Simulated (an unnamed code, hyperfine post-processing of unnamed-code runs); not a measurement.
# Reading the 7Li spectrum of LiMnPO4

Calculated values: DFT, PBEsol+U, plane-wave PAW, default files (PAW set soft_2), collinear spin, scalar-relativistic (unnamed code), contact and point-dipole shifts scaled to 340 K with Θ = 0 K (a pure Curie law); spin-only moments, above the ordering temperature.

```xyz
28
Lattice="6.3248 0.0000 0.0000 0.0000 5.6306 0.0000 -0.0002 0.0000 8.4994" Properties=species:S:1:pos:R:3 pbc="T T T"
Mn    3.1675    4.2229    2.1219
Mn    3.1570    1.4076    6.3774
Mn    6.3182    1.4076    6.3718
Mn    0.0063    4.2229    2.1275
P     4.7518    1.4076    3.3778
P     4.7341    4.2229    7.6273
P     1.5905    1.4076    0.8720
P     1.5728    4.2229    5.1215
O     4.7380    2.9745    6.6598
O     4.7380    5.4714    6.6598
O     4.7480    0.1591    2.4101
O     4.7480    2.6562    2.4101
O     1.5765    2.9744    6.0893
O     1.5765    5.4715    6.0893
O     1.5866    2.6561    1.8396
O     1.5866    0.1592    1.8396
O     3.4588    4.2229    8.4847
O     6.0271    1.4076    4.2357
O     0.2975    4.2229    4.2637
O     2.8657    1.4076    0.0147
O     3.4814    1.4076    4.2442
O     6.0040    4.2229    8.4939
O     0.3205    1.4076    0.0054
O     2.8432    4.2229    4.2551
Li    4.7545    1.4076    0.7315
Li    4.7305    4.2229    4.9807
Li    1.5940    1.4076    3.5187
Li    1.5701    4.2229    7.7678
```

7Li MAS at 2.35 T (38.9 MHz), 30 kHz, 340 K; contact and dipolar shift alone, no orbital or quadrupolar part; lines under 1.5 % of the strongest are left out. NMR lines, with heights relative to the strongest:

```tsv
position (ppm)	intensity
-1557.7	1.6
-786.2	6.5
-14.8	100
756.6	8.6
```

**Question.** Which lines are isotropic ones rather than spinning sidebands, and which Li atoms give them?

Sidebands are spaced by 771 ppm (the spinning rate over the resonance of 38.9 MHz). An isotropic line need not be the tallest: it is the area-weighted centre of its own family of sidebands, and the one that stays put when the rate is changed. Isotropic shifts: -15 ppm for atom 25 and the 3 atoms equivalent to it (6 Mn through links of 102 to 108° (6)), reduced anisotropy -792 ppm.

Measured cost: 64 s on 4 threads of Arm Neoverse V1, shared host (unnamed code, SCF and fields at the nuclei, PBEsol+U, spin-polarised, LiMnPO4, 28 atoms, k-mesh 4×4×3, cutoff 420 eV).

[Logs are printed without paths, hosts, clocks, repeated set-up lines and the standing remarks that a program may print on its own settings, such as how far it seeks lower states.]

[Hosts, paths, dates, database ids (printed as entryN), source tags and the programs' standing remarks are cut or masked in the printed files.]
